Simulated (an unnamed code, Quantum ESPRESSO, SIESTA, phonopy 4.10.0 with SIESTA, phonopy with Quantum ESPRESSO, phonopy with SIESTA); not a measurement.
# Cs: heat capacity C_V against temperature, fitted and tested on a withheld row

System: Cs, 1 Cs in the cell, space group Fm-3m. Cell as run: a = 5.135, b = 5.135, c = 5.135 Å, angles 120.0, 120.0, 90.0°, 1 atoms.

Method: DFT LDA, numerical atomic orbitals (DZ), PseudoDojo norm-conserving pseudopotentials converted to PSML (phonopy 4.10.0 with SIESTA 5.4.2). Settings shared by all rows: grid guard on, DZ basis, cutoff 800 Ry, orbital energy shift 0.02 Ry, smearing width 0.1 eV, 5×5×5 k-mesh, 2×2×2 supercell, displacement 0.01 Å, n displaced cells 1. These are harmonic frequencies at zero temperature: anharmonic shifts and linewidths and thermal expansion are left out. Spin-orbit coupling is left out, which can matter for the heavy elements here. The structure comes from a database and need not be the phase that is stable at ambient conditions.

Harmonic thermodynamic functions per atom, summed by phonopy over a mesh off the zone centre; melting is ignored.

The table, with one value held back:

```
temperature (K)  heat capacity C_V (J/mol-atom/K)
              0                              0.00
             50                             22.57
            100                                 ?
            200                             24.78
            300                             24.87
            400                             24.90
            500                             24.92
            600                             24.93
            700                             24.93
            800                             24.93
            900                             24.94
           1000                             24.94
```

Q: Choose a law, fit it, and give the withheld heat capacity C_V (temperature = 100 K).

**Law.** At high temperature the harmonic heat capacity approaches 3R as C_V = 3R (1 − Θ²/20T² + b/T⁴), a parabola in 1/T², with Θ the second-moment Debye temperature. Only rows above 0.85 × 3R are used. In symbols, C_V = c0 + c1 w + c2 w², w = 10⁴/T², with heat capacity C_V in J/mol-atom/K.

**Fit.** Least squares on 10 rows gives c0 = 24.9451, c1 = -0.66885 and c2 = 0.018768.

```
temperature (K)         w  computed     fit  computed − fit
             50         4     22.57  22.570           0.000
            200      0.25     24.78  24.779           0.001
            300   0.11111     24.87  24.871          -0.001
            400    0.0625     24.90  24.903          -0.003
            500      0.04     24.92  24.918           0.002
            600  0.027778     24.93  24.927           0.003
            700  0.020408     24.93  24.931          -0.001
            800  0.015625     24.93  24.935          -0.005
            900  0.012346     24.94  24.937           0.003
           1000      0.01     24.94  24.938           0.002
```

The intercept, 24.95, stands against 3R = 24.94 J/(mol K). From the linear term, Θ = √(−20 × 10⁴ c1 / c0) = 73.2 K.

**Prediction.** At temperature = 100 K, w = 1, so the law predicts 24.295 J/mol-atom/K. The computed value is 24.32 J/mol-atom/K, 0.025 above the prediction (0.1 % of it). The row lies between fitted rows, so this is an interpolation. The miss is 9.9 times the rms residual of the fit, 0.003.

The run (SIESTA, forces on displaced supercells, LDA, Cs, 1 atom in the unit cell, k-mesh 5×5×5, basis DZ, supercell 2×2×2) took 20 s on 4 threads of Arm Neoverse V2, shared host.

[Host names and launcher messages were left out of these logs when they were recorded.]

[Logs are printed without paths, hosts, clocks, repeated set-up lines and the standing remarks that a program may print on its own settings, such as how far it seeks lower states.]

[Hosts, paths, dates, database ids (printed as entryN), source tags and the programs' standing remarks are cut or masked in the printed files.]

[This study's Quantum ESPRESSO runs used version 7.5.]
